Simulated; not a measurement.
# V_F in K2LiAlF6 (Fm-3m), charge −1, part 2 of 2

Wanted: the geometry of V_F at charge −1 in K2LiAlF6 (Fm-3m), and the states that it brings. We take a cell of 40 host atoms with 1 F taken out.

Plane-wave PAW DFT, PBEsol; relaxation and single points of a defect supercell at fixed charge in a uniform background.

So far: Set-up; Geometry, PBEsol.

### Step 3. Levels and charges at this geometry

Level of this step: plane-wave PAW DFT, PBEsol; single point of a charged defect supercell on the structure relaxed with PBEsol; PAW set soft_1.

This run also reports how far each state near the gap is spread.

File qm1.point/input.yaml:

```yaml
crystal:
  checkpoint: "../qm1.relax.run"
  host: checkpoint
total_charge: -1
basis:
  ecutwfc: 420
  xc_grid: 2
hamiltonian:
  xc: pbesol
  pseudopotentials: { kind: paw, paw: { folder: soft_1 }, xc_functional: pbe }
kpoints:
  mp_grid: { grid: [1, 1, 1], shift: [0.25, 0.25, 0.25] }
scf:
  occupations: { method: fixed }
  max_iter: 100
output:
  forces: true
  eigenvalues: true
  charged_corrections:
    epsilon: 2.12
    static_epsilon: 7.86
    defect_position: [0.5, 0.23308, 0.5]
  eigenstates: { localisation: true }
  populations: true
  band_densities: [{ bands: [v1, v1] }, { bands: [c1, c1] }]
  write_density: true
  write_potential: true
  volumetric_format: npy
checkpoint:
  read: "../qm1.relax.run"
  write: "../qm1.point.run"
  compress: false
  write_wavefunctions: false
  write_every: 100000
```

Command:

```sh
> dft run input.yaml --threads 8 --pin off --max-ram 15073MiB --backend cpu --events-out ev --progress --plain --runs-dir out
```

Numbers of over 12 decimals in the logs are rounded to 6 here.

The log of the run:

```text
[...]
crystal.checkpoint: the structure is that of <dir>, a `relax` run, at its step 12: its result, under pbesol at a charge of -1 e; 39 atoms read, 0 with a starting moment; crystal.structure_sha256 for this input is
[...]
Crystal: 39 atoms, lattice volume = 481.037 Å³
Basis set: ecut = 420 eV, 9435 PW (Γ), exchange–correlation on 108×108×108 points (8 copies of the dense FFT grid, shifted against one another)
Bands: 168, of which v1, the nominal top of the filled ones, is band 129 counted from 1 (128 counted from 0)
Symmetry: 1 space group operations
[...]
k-points: 1
[...]
Stability of the state it starts from, as read at its close in the unpolarized treatment: not read negative (Ritz values of 1 − χ₀K, real part plus size of imaginary part, from 1.1 to 1.3, by its mixing steps under no symmetry)
[...]
SCF iter   1: F=—  HF=-33498.527037 eV  |F-HF|=—  |Δ(HF+E_count)|=         —  Δρ=4.28e-6  dr2=5.21e-8  ethr=6.38e-11  ⟨swp⟩=3.0  Hψ=410  notcnv=0
[...]
SCF iter   2: F=-33498.527037 eV  HF=-33498.527037 eV  |F-HF|=4.31e-9  |Δ(HF+E_count)|=   1.63e-9  Δρ=1.31e-6  dr2=7.58e-9  ethr=2.02e-11  ⟨swp⟩=7.0  Hψ=769  notcnv=0
SCF 1 converged in 2 iterations: F = -33498.527037 eV  dr2 = 7.58e-9
[...]
SCF converged after 2 iterations
Free energy (F): -33498.527037 eV
[...]
Internal energy: -33498.527037 eV  (E = F + TS)
E sigma→0 (E₀):  -33498.527037 eV
Fermi energy:    7.566940 eV
[...]
--- Forces (eV/Å), atoms counted from 1 ---
  atom   1  K      0.00424282    -0.00112746    -0.00389572
  atom   2  K      0.00028336     0.00050791     0.00058054
  atom   3  K     -0.00417268    -0.00180600     0.00443208
  [... 1 atom left out ...]
  atom   5  K      0.00413075     0.00022401     0.00252171
  [... 1 atom left out ...]
  atom   7  K     -0.00420613    -0.00063779    -0.00445592
  [... 4 atoms left out ...]
  atom  12  Li     0.00037343    -0.00189687     0.00083182
  [... 2 atoms left out ...]
  atom  15  Al    -0.00267999     0.00191231    -0.00128590
  [... 3 atoms left out ...]
  atom  19  F      0.00393636    -0.00174272     0.00068590
  [... 3 atoms left out ...]
  atom  23  F      0.00068462    -0.00219404     0.00300554
  [... 1 atom left out ...]
  atom  25  F     -0.00278649    -0.00101324     0.00042948
  [... 12 atoms left out ...]
  atom  38  F      0.00058148    -0.00090041    -0.00307353
  [... 1 atom left out ...]
  max |Σ_I F_I| component: 7.85e-5 eV/Å
--- Charged-cell corrections in eV (Makov–Payne, q = -1.000 e, ε = 2.120 of the electrons, 7.860 with the ions) ---
[...]
E_corr1          = +1.229791  (monopole, q²α_M/2εL)
  F Makov-Payne    = n/a  (the rows are of the electrons' constant alone; dft place-levels tells what screens the charge)
[...]
--- Band table (eV) ---
[...]
--- Löwdin populations: 39 sites ---
  site symbol       q [e]
     0      K      8.1693
     1      K      8.1382
     2      K      8.1693
  [... 1 atom left out ...]
     4      K      8.1654
  [... 1 atom left out ...]
     6      K      8.1589
  [... 4 atoms left out ...]
    11     Li      2.2978
  [... 2 atoms left out ...]
    14     Al      2.4887
  [... 3 atoms left out ...]
    18      F      7.6386
  [... 3 atoms left out ...]
    22      F      7.6387
  [... 1 atom left out ...]
    24      F      7.6395
  [... 12 atoms left out ...]
    37      F      7.6394
  [... 1 atom left out ...]
  spilling = 0.005364 (of n_electrons = 258.000000)
--- Band densities, each state counted as filled ---
  window                                       electrons  max residual (eV)  cut levels
  bands: [v1, v1]                               2.000000            9.3e-10           0
  bands: [c1, c1]                               2.000000             5.2e-5           0
```

It took 3.5 s on 8 threads of Arm Neoverse N1, shared host; peak memory 0.74 GiB.

States next to the filling edge at the first k-point, on the run's own zero (eigenstates.tsv). The participation number counts the atoms that a state is spread over, of 39; bands count from 0.

```
spin  band  energy (eV)  occupation  participation  largest share on  share
both   123        1.894        2.00            7.0               F25   0.19
both   124        1.943        2.00            6.8               F35   0.25
both   125        2.166        2.00            5.8               F25   0.21
both   126        2.356        2.00            3.4               F35   0.50
both   127        2.368        2.00            3.5               F35   0.50
both   128        7.567        2.00            4.8              Al15   0.41
both   129       10.558        0.00           36.4                K7   0.04
both   130       11.486        0.00           25.4                K1   0.08
both   131       11.487        0.00           22.4              Li12   0.10
both   132       12.002        0.00           16.5              Al15   0.13
both   133       12.129        0.00           32.2               F33   0.06
```

Under PBEsol at one point at (¼, ¼, ¼), the highest filled state is spread over 5 of 39 atoms, and the lowest empty one, 2.99 eV above it, is spread over 36 of 39 atoms.

Löwdin populations of the atoms near the centre, and their excess over far atoms of the same element, which can also hold differences between inequivalent host sites (the log counts sites from 0):

```
atom  distance from the centre (Å)  electrons  excess
Al15                          1.55      2.489   0.823
Li12                          1.80      2.298   0.110
 F23                          2.71      7.639   0.036
 F25                          2.71      7.639   0.037
 F19                          2.71      7.639   0.036
 F38                          2.71      7.639   0.037
  K1                          2.79      8.169   0.028
  K7                          2.79      8.159   0.018
```

Smooth density of the highest filled band in the bc plane at fractional x = 0.500, through the centre, with atoms of Li and Al and F within 0.45 Å of it.

Values in Å⁻³, 12 rows by 16 columns, each cell a mean:
```
0.00 0.00 0.00 0.00 0.00 0.00 0.00 0.00 0.00 0.00 0.00 0.00 0.00 0.00 0.00 0.00
0.01 0.00 0.00 0.00 0.00 0.00 0.00 0.00 0.00 0.00 0.00 0.00 0.00 0.00 0.01 0.01
0.08 0.01 0.00 0.00 0.00 0.00 0.00 0.02 0.01 0.00 0.00 0.00 0.00 0.00 0.01 0.06
0.14 0.02 0.02 0.03 0.03 0.01 0.00 0.01 0.00 0.00 0.00 0.00 0.00 0.00 0.00 0.02
0.01 0.06 0.12 0.11 0.07 0.05 0.02 0.00 0.00 0.00 0.00 0.00 0.00 0.00 0.00 0.00
0.02 0.09 0.24 0.20 0.12 0.08 0.03 0.01 0.01 0.00 0.00 0.00 0.01 0.02 0.00 0.01
0.02 0.09 0.22 0.18 0.11 0.07 0.03 0.01 0.00 0.00 0.00 0.00 0.00 0.01 0.00 0.01
0.01 0.04 0.08 0.08 0.06 0.04 0.01 0.00 0.00 0.00 0.00 0.00 0.00 0.00 0.00 0.00
0.21 0.03 0.01 0.02 0.02 0.01 0.00 0.01 0.01 0.00 0.00 0.00 0.00 0.00 0.00 0.03
0.02 0.00 0.00 0.00 0.00 0.00 0.00 0.01 0.01 0.00 0.00 0.00 0.00 0.00 0.01 0.06
0.00 0.00 0.00 0.00 0.00 0.00 0.00 0.00 0.00 0.00 0.00 0.00 0.00 0.00 0.00 0.01
0.00 0.00 0.00 0.00 0.00 0.00 0.00 0.00 0.00 0.00 0.00 0.00 0.01 0.00 0.00 0.00
```
Columns run along b (7.8 Å), rows up along c (7.8 Å). Atoms in or near the plane, at fractional coordinates: Li at (0.00, 0.00), Li at (0.46, 0.50), Al at (0.04, 0.50), Al at (0.50, 0.00), F at (0.00, 0.75), F at (0.50, 0.23), F at (0.73, 0.00), F at (0.27, 0.00), F at (0.79, 0.50), F at (0.00, 0.25), F at (0.50, 0.77).

Smooth density of the lowest empty band in the bc plane at fractional x = 0.500, through the centre, with atoms of Li and Al and F within 0.45 Å of it.

Ten steps, logarithmic in the rise over the least value, from '_' (0.000 Å⁻³) to '@' (0.066 Å⁻³), each cell a mean:
```
==::----..++%%**--++++==++==--%%##::..--::--
__..::--::..--::==++++++**++--::--__::::::__
____::----::::--======--==++==--::::::::____
++::..::--======--::**##==--====----::....==
%%++..::--==++==----%%@@**::--====--::__==%%
##++..::==++++++--::####++..======--::..++%%
--..__--==++++++++--::::..--======--::..::==
____::==++++****++++============--::........
..::==++++++******++++++++++++--....__..::::
::::++****++++++++++====++++==::--++--..----
::::++****++++====++**==++++==..**%%++..----
--==++****====--::==++==++++==..**%%**::====
==++****++==::..____--==++++==::..==::::====
==++++++==--..____..::====++====::..::::----
--::--====::..____....::--========----::..--
##==..----::::....__..==--::--======--::::##
##==__::------::..::**@@##::--======--::--##
==....----------::::##@@**..--========--::==
..::------------------==::::------======--::
::--------....::==++========--....::--====--
::------..::**==--++++==++==::****::--==--::
==------::++@@%%--============@@%%--::------
```
Columns run along b (7.8 Å), rows up along c (7.8 Å). Atoms in or near the plane, at fractional coordinates: Li at (0.00, 0.00), Li at (0.46, 0.50), Al at (0.04, 0.50), Al at (0.50, 0.00), F at (0.00, 0.75), F at (0.50, 0.23), F at (0.73, 0.00), F at (0.27, 0.00), F at (0.79, 0.50), F at (0.00, 0.25), F at (0.50, 0.77).

Valence density in the bc plane at fractional x = 0.500, through the centre, with atoms of Li and Al and F within 0.45 Å of it. It is the smooth field of the valence electrons, not physical close to the nuclei.

Values in units of 1e0 e/Å³, 12 rows by 16 columns, each cell a mean:
```
2.2 0.2 0.2 1.9 5.6 2.2 0.4 0.1 0.1 0.2 1.1 4.7 3.7 0.6 0.1 1.3
0.7 0.2 0.1 0.1 0.3 0.2 0.3 1.0 1.5 0.5 0.2 0.2 0.2 0.1 0.2 0.6
8.0 1.5 0.1 0.0 0.0 0.1 0.7 6.0 9.6 2.1 0.2 0.0 0.0 0.1 0.7 5.8
4.6 1.0 0.1 0.1 0.0 0.1 0.3 2.0 3.0 0.8 0.1 0.0 0.0 0.1 0.5 3.4
0.4 0.2 0.2 0.1 0.1 0.1 0.1 0.2 0.2 0.1 0.1 0.2 0.6 0.5 0.2 0.3
0.1 0.1 0.3 0.2 0.1 0.1 0.8 4.9 1.5 0.0 0.1 1.2 7.8 5.9 0.8 0.2
0.1 0.1 0.3 0.2 0.1 0.1 0.4 2.5 0.7 0.0 0.1 0.8 4.8 3.7 0.6 0.2
0.7 0.3 0.1 0.1 0.1 0.1 0.1 0.3 0.3 0.1 0.1 0.1 0.2 0.2 0.2 0.6
7.5 1.5 0.1 0.0 0.0 0.1 0.5 3.8 6.0 1.4 0.1 0.0 0.0 0.1 0.7 5.5
5.1 1.1 0.1 0.0 0.0 0.1 0.6 4.6 7.2 1.6 0.1 0.0 0.0 0.1 0.5 3.7
0.3 0.1 0.1 0.3 0.7 0.4 0.2 0.5 0.6 0.3 0.3 0.6 0.5 0.2 0.1 0.3
4.3 0.4 0.3 2.9 8.9 3.4 0.4 0.1 0.1 0.2 1.5 7.5 6.0 0.8 0.1 2.4
```
Columns run along b (7.8 Å), rows up along c (7.8 Å). Atoms in or near the plane, at fractional coordinates: Li at (0.00, 0.00), Li at (0.46, 0.50), Al at (0.04, 0.50), Al at (0.50, 0.00), F at (0.00, 0.75), F at (0.50, 0.23), F at (0.73, 0.00), F at (0.27, 0.00), F at (0.79, 0.50), F at (0.00, 0.25), F at (0.50, 0.77).

### Step 4. A series in cutoff

File qm1.s0/input.yaml:

```yaml
crystal:
  checkpoint: "../qm1.relax.run"
  host: checkpoint
total_charge: -1
basis:
  ecutwfc: 200
  xc_grid: 2
hamiltonian:
  xc: pbesol
  pseudopotentials: { kind: paw, paw: { folder: soft_1 }, xc_functional: pbe }
kpoints:
  mp_grid: { grid: [1, 1, 1], shift: [0.25, 0.25, 0.25] }
scf:
  occupations: { method: fixed }
  max_iter: 100
output:
  forces: true
  eigenvalues: true
  charged_corrections:
    epsilon: 2.12
    static_epsilon: 7.86
    defect_position: [0.5, 0.23308, 0.5]
checkpoint:
  write: "../qm1.s0.run"
  compress: false
  write_wavefunctions: false
  write_every: 100000
```

Single points on the same structure, on Arm Neoverse N1, shared host:

```
setting  threads  energy less the last (eV)  largest force (eV/Å)  SCF cycles   time  peak memory (GiB)
    200        8                   193.5138                 0.649          11    4 s               0.44
    300        8                    10.2384                 0.114          12    6 s               0.58
    380        8                     0.5484                 0.014          11  7.5 s               0.70
    460        8                     0.0391                 0.005          11  7.2 s               0.85
    520        8                     0.0307                 0.005          11  8.8 s               0.94
    800        8                     0.0000                 0.004          11   19 s                1.5
```

From the caveats of place-levels on the PBEsol run of this state at one point at (¼, ¼, ¼), each cut to its opening words:

- charge −1: its displacements don't fall off away from the defect: farther atoms stand 0.023 Å off the host's places

### Step 5. Outcome

```json
{
 "charge": "−1",
 "total moment": "none, the run has no spin polarisation",
 "energy gained in the first finished relaxation of this state as set up": "1.48 eV, from the randomly displaced start",
 "largest displacement from the ideal sites": "0.29 Å",
 "atoms nearest to the centre": "Al 1.55, Li 1.80, F 2.71, F 2.71, F 2.71, F 2.71 Å",
 "correction by place-levels, image charge and alignment (PBEsol)": "0.49 eV",
 "highest filled state at the first k-point": "spread over 5 of 39 atoms",
 "lowest empty state at the first k-point": "2.99 eV above it, spread over 36 of 39 atoms"
}
```

At charge −1 the cell relaxes by 1.48 eV from its start (a figure that depends in part on that start) in its first finished relaxation; after the last one (PBEsol) atoms stand up to 0.29 Å from the ideal sites; at the first k-point the highest filled state is spread over 5 of 39 atoms and the lowest empty one lies 2.99 eV above it. place-levels (PBEsol) holds charge −1 at 0 μB, and puts (0/−1) at 6.52 eV above the valence top, with a gap of 7.69 eV. The energy fell by 1.479 eV from the randomly displaced start; against the sites as typed, Li12 ends farthest off, by 0.29 Å, once the mean shift is taken out. Against a neutral run at the same places, place-levels reads the difference in charge as narrow (0.93 Å where it is widest against the cell, wide from 1.36 Å); the carrier so read can be that of either run. Limits: one k-point off the zone centre stands for the whole zone; the images are only 7.8 Å apart; PBEsol makes the gap too small and tends to spread out bound carriers.

[Logs are printed without paths, hosts, clocks, repeated set-up lines and the standing remarks that a program may print on its own settings, such as how far it seeks lower states.]

[Hosts, paths, dates, database ids (printed as entryN), source tags and the programs' standing remarks are cut or masked in the printed files.]

[A defect's name tells the site on which it was built; relaxed atoms can leave that site.]

[For some hosts the program warned that the k-mesh of the response run may be too coarse for force constants and the static dielectric constant; such warnings are not shown here.]
